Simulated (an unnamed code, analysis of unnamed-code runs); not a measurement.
# Se_Br in monolayer BiBr3: energy, spin and levels

Question: what does Se_Br cost in monolayer BiBr3, which spin state does it take, and where do its states lie against the vacuum level? Model: a cell of 32 host atoms with 1 Br taken out and 1 Se put in, with vacuum above and below.

Program: the unnamed code. Level of theory: plane-wave PAW DFT, PBEsol; supercells relaxed in a periodic cell with vacuum, the primitive cell and the final single points with the Coulomb interaction cut along the normal. Results are calculated unless marked as measured.

Report form: the programs' logs are mostly left out.

## Step 1: The structure

The cell holds 32 atoms: 8 Bi, 23 Br and 1 Se. Its edges and angles: a = 14.429 Å, b = 14.429 Å, c = 34.000 Å, α = 90.0°, β = 90.0°, γ = 120.0°. It derives from BiBr3 (BiBr3 monolayer (from C2/m)), repeated 2×2×1. Vacuum lies along c. Nearest the centre at fractional (0.495, 0.495, 0.549): Se27 at 0.00 Å, Bi18 at 2.87 Å, Bi9 at 2.87 Å, Br6 at 3.94 Å, Br5 at 4.04 Å, Br4 at 4.04 Å, Br13 at 4.04 Å, Br20 at 4.04 Å.

Structure file:

```xyz
32
Lattice="14.4287 -0.0129 0.0000 -7.2016 12.5029 0.0000 0.0000 0.0000 34.0000" Properties=species:S:1:pos:R:3
Bi    4.8459    0.0586   17.0000
Bi   -2.3641    4.2305   17.0000
Br   -0.0386   -0.0666   18.6644
Br   -0.0337    4.3576   18.6639
Br    3.7948    2.1423   18.6639
Br    2.5203    4.3557   15.3356
Br    5.9013    2.1403   15.3361
Br   -1.0853    6.1829   15.3361
Bi    1.2450    6.3101   17.0000
Bi   -5.9649   10.4819   17.0000
Br   -3.6394    6.1848   18.6644
Br   -3.6346   10.6091   18.6639
Br    0.1939    8.3938   18.6639
Br   -1.0805   10.6072   15.3356
Br    2.3005    8.3917   15.3361
Br   -4.6861   12.4344   15.3361
Bi   12.0602    0.0522   17.0000
Bi    4.8502    4.2240   17.0000
Br    7.1758   -0.0731   18.6644
Br    7.1806    4.3512   18.6639
Br   11.0091    2.1359   18.6639
Br    9.7346    4.3493   15.3356
Br   13.1157    2.1338   15.3361
Br    6.1290    6.1765   15.3361
Bi    8.4594    6.3036   17.0000
Bi    1.2494   10.4755   17.0000
Se    3.5750    6.1784   18.6644
Br    3.5798   10.6026   18.6639
Br    7.4083    8.3873   18.6639
Br    6.1338   10.6007   15.3356
Br    9.5148    8.3853   15.3361
Br    2.5282   12.4279   15.3361
```

The cell's shortest repeat is 14.4 Å.

## Step 2: The perfect sheet

One layer is cut from the bulk crystal and relaxed, atoms and in-plane cell, with the Coulomb interaction cut along the normal so that the layer doesn't feel its images.

cell/input.yaml

```yaml
crystal:
  lattice:
    - [7.237036, 0.0, 0.0]
    - [-3.606545, 6.274355, 0.0]
    - [0.0, 0.0, 27.383266]
  atoms:
    - { symbol: Bi, position: [0.6683996, 0.0183996, 0.5] }
    - { symbol: Bi, position: [0.0183996, 0.6683996, 0.5] }
    - { symbol: Br, position: [0.0, 0.0, 0.5472681] }
    - { symbol: Br, position: [0.355313, 0.717313, 0.5617762] }
    - { symbol: Br, position: [0.717313, 0.355313, 0.5617762] }
    - { symbol: Br, position: [0.6867993, 0.6867993, 0.4527319] }
    - { symbol: Br, position: [0.9694863, 0.3314863, 0.4382238] }
    - { symbol: Br, position: [0.3314863, 0.9694863, 0.4382238] }
  periodic: [true, true, false]
basis:
  ecutwfc: 420
  xc_grid: 2
hamiltonian:
  xc: pbesol
kpoints:
  mp_grid: { grid: [6, 6, 1] }
scf:
  occupations: { method: fermi_dirac, width: 0.02 }
  max_iter: 80
relax:
  f_tol: 0.005
  max_steps: 60
  cell: {}
output:
  forces: true
checkpoint:
  write: "../cell.run"
  compress: false
  write_wavefunctions: false
  write_every: 100000
```

Command:

```
$ dft run input.yaml --threads 4 --pin off --max-ram 10362MiB --backend cpu --events-out ev --progress --plain --runs-dir out
```

Run time: 97 s. Hardware: 4 threads of Arm Neoverse V2, shared host; peak memory 2.2 GiB.

The in-plane vectors went from 7.237 and 7.237 Å, as in the bulk, to 7.214 and 7.214 Å; the layer is 3.33 Å thick between its outer atoms.

## Step 3: Does the sheet stay flat and symmetric?

The defect-free supercell is relaxed from atoms displaced by 0.08 Å at random. A buckling or a charge-density wave of the sheet itself would otherwise be counted to the defect.

pristine.relax/input.yaml

```yaml
crystal:
  lattice:
    - [14.4286560229, -0.0128955056, 0.0]
    - [-7.2016372736, 12.5029077218, 0.0]
    - [0.0, 0.0, 15.0]
  atoms:
    - { symbol: Bi, position: [0.3383633484, 0.0050362891, 0.5] }
    - { symbol: Bi, position: [0.0050362891, 0.3383633484, 0.5] }
    - { symbol: Br, position: [-0.0053350712, -0.0053350712, 0.6109626621] }
    - { symbol: Br, position: [0.1717069188, 0.3487040081, 0.6109243542] }
[... 22 atom lines left out ...]
    - { symbol: Br, position: [0.4946649288, 0.4946649288, 0.6109626621] }
    - { symbol: Br, position: [0.6717069188, 0.8487040081, 0.6109243542] }
    - { symbol: Br, position: [0.8487040081, 0.6717069188, 0.6109243542] }
    - { symbol: Br, position: [0.8487347087, 0.8487347087, 0.3890373379] }
    - { symbol: Br, position: [0.9946956294, 0.6716927187, 0.3890756458] }
    - { symbol: Br, position: [0.6716927187, 0.9946956294, 0.3890756458] }
basis:
  ecutwfc: 420
  xc_grid: 2
hamiltonian:
  xc: pbesol
kpoints:
  mp_grid: { grid: [1, 1, 1] }
scf:
  occupations: { method: fermi_dirac, width: 0.01 }
  max_iter: 80
output:
  forces: true
relax:
  f_tol: 0.015
  max_steps: 100
  random_displacement: { amplitude: 0.08, seed: 1688 }
```

It took 34 s on 4 threads; peak memory 2 GiB.

At the zone centre alone the symmetric supercell lies within 1 meV an atom of the primitive cell's dense mesh.

It returns to the energy of the symmetric cell, so the symmetric sheet is kept as the host.

## Step 4: Band edges against the vacuum level

With the interaction cut along the normal, the potential far from the sheet is the zero of energy, so band edges and defect states of different cells share one scale, as long as a cell has no dipole along the normal.

host/input.yaml

```yaml
crystal:
  lattice:
    - [7.2143280114, -0.0064477528, 0.0]
    - [-3.6008186368, 6.2514538609, 0.0]
    - [0.0, 0.0, 34.0]
  atoms:
    - { symbol: Bi, position: [0.6767266969, 0.0100725781, 0.5] }
    - { symbol: Bi, position: [0.0100725781, 0.6767266969, 0.5] }
    - { symbol: Br, position: [-0.0106701424, -0.0106701424, 0.5489541157] }
    - { symbol: Br, position: [0.3434138377, 0.6974080163, 0.5489372151] }
    - { symbol: Br, position: [0.6974080163, 0.3434138377, 0.5489372151] }
    - { symbol: Br, position: [0.6974694174, 0.6974694174, 0.4510458843] }
    - { symbol: Br, position: [0.9893912587, 0.3433854373, 0.4510627849] }
    - { symbol: Br, position: [0.3433854373, 0.9893912587, 0.4510627849] }
  periodic: [true, true, false]
basis:
  ecutwfc: 420
  xc_grid: 2
hamiltonian:
  xc: pbesol
kpoints:
  mp_grid: { grid: [2, 2, 1] }
  band_path: { path: [VBM, CBM], npoints: 1 }
scf:
  occupations: { method: fixed }
  max_iter: 80
output:
  forces: true
  eigenvalues: true
  write_potential: true
  volumetric_format: npy
```

The job ended after 47 s (4 threads; peak memory 1.9 GiB; 3 min of CPU time).

The band edges were searched for over the zone, on the density of this mesh. The valence top lies 7.18 eV and the conduction bottom 4.21 eV below the vacuum level: a gap of 2.97 eV.

## Step 5: Relaxing the neutral defect

Atoms start from random displacements, so no symmetry is imposed. The relaxation runs in a plain periodic cell, 17 Å high against 34 Å with the cut-off, with 14 Å between the perfect sheet and its image; that is cheaper, but a defect with a dipole feels the field of its images there. The electron count is odd, and the moment is held at 1 μB.

q0_M1.relax/input.yaml

```yaml
crystal:
  lattice:
    - [14.42865602, -0.01289551, 0.0]
    - [-7.20163727, 12.50290772, 0.0]
    - [0.0, 0.0, 17.0]
  atoms:
    - { symbol: Bi, position: [0.33836335, 0.00503629, 0.5] }
    - { symbol: Bi, position: [0.00503629, 0.33836335, 0.5] }
    - { symbol: Br, position: [-0.00533507, -0.00533507, 0.59790823] }
    - { symbol: Br, position: [0.17170692, 0.34870401, 0.59787443] }
    - { symbol: Br, position: [0.34870401, 0.17170692, 0.59787443] }
    - { symbol: Br, position: [0.34873471, 0.34873471, 0.40209177] }
    - { symbol: Br, position: [0.49469563, 0.17169272, 0.40212557] }
    - { symbol: Br, position: [0.17169272, 0.49469563, 0.40212557] }
[... 20 atom lines left out ...]
    - { symbol: Br, position: [0.84870401, 0.67170692, 0.59787443] }
    - { symbol: Br, position: [0.84873471, 0.84873471, 0.40209177] }
    - { symbol: Br, position: [0.99469563, 0.67169272, 0.40212557] }
    - { symbol: Br, position: [0.67169272, 0.99469563, 0.40212557] }
basis:
  ecutwfc: 420
  xc_grid: 2
hamiltonian:
  xc: pbesol
kpoints:
  mp_grid: { grid: [1, 1, 1] }
magnetization:
  spin_polarized: true
  initial_magnetization: 1
  spin_locking: { lock_magnetization: hard }
scf:
  occupations: { method: fixed }
  max_iter: 80
output:
  forces: true
relax:
  f_tol: 0.02
  max_steps: 80
  random_displacement: { amplitude: 0.08, seed: 1638 }
```

Run time: 11 min. Hardware: 4 threads; peak memory 3.6 GiB.

In the next tables energies count from the displaced start, and moves from the positions in the input.

The steps of the relaxation:

| step | energy less that of the first step (eV) | largest force component (eV/Å) |
| --- | --- | --- |
| 1 | 0.0000 | 0.7966 |
| 2 | -0.3413 | 0.3434 |
| 3 | -0.4277 | 0.0706 |
| 4 | -0.4465 | 0.0698 |
| 5 | -0.4591 | 0.0850 |
| 6 | -0.4632 | 0.0508 |
| 7 | -0.4625 | 0.0684 |
| 8 | -0.4655 | 0.0094 |
| 9 | -0.4659 | 0.0088 |
| 10 | -0.4660 | 0.0079 |
| 11 | -0.4662 | 0.0083 |
| 12 | -0.4672 | 0.0193 |
| 13 | -0.4672 | 0.0459 |
| 14 | -0.4691 | 0.0282 |
| 15 | -0.4701 | 0.0690 |
| 16 | -0.4729 | 0.0610 |
| 17 | -0.4324 | 0.3890 |
| 18 | -0.4777 | 0.0319 |
| 19 | -0.4791 | 0.0229 |
| 20 | -0.4787 | 0.0506 |
| 21 | -0.4797 | 0.0060 |

Relaxation steps 7, 17, 20 were tried and not accepted.

The atoms that moved most (Å, from the sites as typed, ahead of the random displacement, the mean shift of all atoms taken out):

```csv
atom,dx,dy,dz,length
Se27,-0.125,-0.648,0.039,0.661
Br13,0.256,-0.251,0.164,0.394
Br24,-0.044,0.380,0.038,0.384
Br14,-0.110,-0.170,0.297,0.360
Bi18,0.101,0.076,-0.299,0.325
Br7,0.188,-0.253,-0.044,0.318
Br5,-0.009,0.275,-0.132,0.306
Br12,-0.094,0.191,0.174,0.275
```

The relaxed structure:

```xyz
32
Lattice="14.4287 -0.0129 0.0000 -7.2016 12.5029 0.0000 0.0000 0.0000 17.0000" Properties=species:S:1:pos:R:3
Bi    4.9230    0.0803    8.5773
Bi   -2.4641    4.2572    8.3552
Br   -0.1017    0.0892   10.1421
Br   -0.0944    4.1705    9.9919
Br    3.7813    2.4132   10.0308
Br    2.5700    4.3628    6.5791
Br    6.0850    1.8824    6.7913
Br   -1.1590    6.1368    6.7447
Bi    1.3013    6.1157    8.4561
Bi   -5.9596   10.6115    8.5687
Br   -3.6302    6.2115   10.1097
Br   -3.7325   10.7959   10.3373
Br    0.4458    8.1387   10.3269
Br   -1.1944   10.4323    7.1319
Br    2.4714    8.3429    7.0264
Br   -4.5870   12.4857    6.8944
Bi   11.9864    0.0776    8.4849
Bi    4.9472    4.2953    8.2001
Br    7.1992   -0.1630   10.3090
Br    7.1556    4.4236   10.0199
Br   10.8820    2.1581   10.0708
Br    9.6116    4.5032    6.7363
Br   12.8988    2.1027    6.6936
Br    6.0804    6.5514    6.8730
Bi    8.4660    6.4574    8.4890
Bi    1.2787   10.3377    8.6794
Se    3.4458    5.5257   10.2022
Br    3.6172   10.6155   10.2549
Br    7.4413    8.4903   10.2277
Br    6.1666   10.6554    6.8557
Br    9.5932    8.5488    6.9072
Br    2.4160   12.2719    6.9052
```

The atoms nearest to the centre after the run:

| atom | distance (Å) |
| --- | --- |
| Se27 | 0.666 |
| Bi9 | 2.845 |
| Bi18 | 3.048 |
| Br13 | 3.696 |
| Br5 | 3.773 |
| Br15 | 3.969 |
| Br20 | 3.990 |
| Br6 | 4.143 |
| Br24 | 4.153 |
| Br4 | 4.186 |

With the common shift of the atoms taken out, the largest displacement is 0.66 Å, and the sheet with its defect is 0.43 Å thicker than the perfect one.

[end of part 1 of 2]

[Logs are printed without paths, hosts, clocks, repeated set-up lines and the standing remarks that a program may print on its own settings, such as how far it seeks lower states.]

[Hosts, paths, dates, database ids (printed as entryN), source tags and the programs' standing remarks are cut or masked in the printed files.]

[Maps of the electrostatic potential energy from the unnamed code leave out the sawtooth potential of an applied field or a dipole correction, so their vacuum need not be flat.]
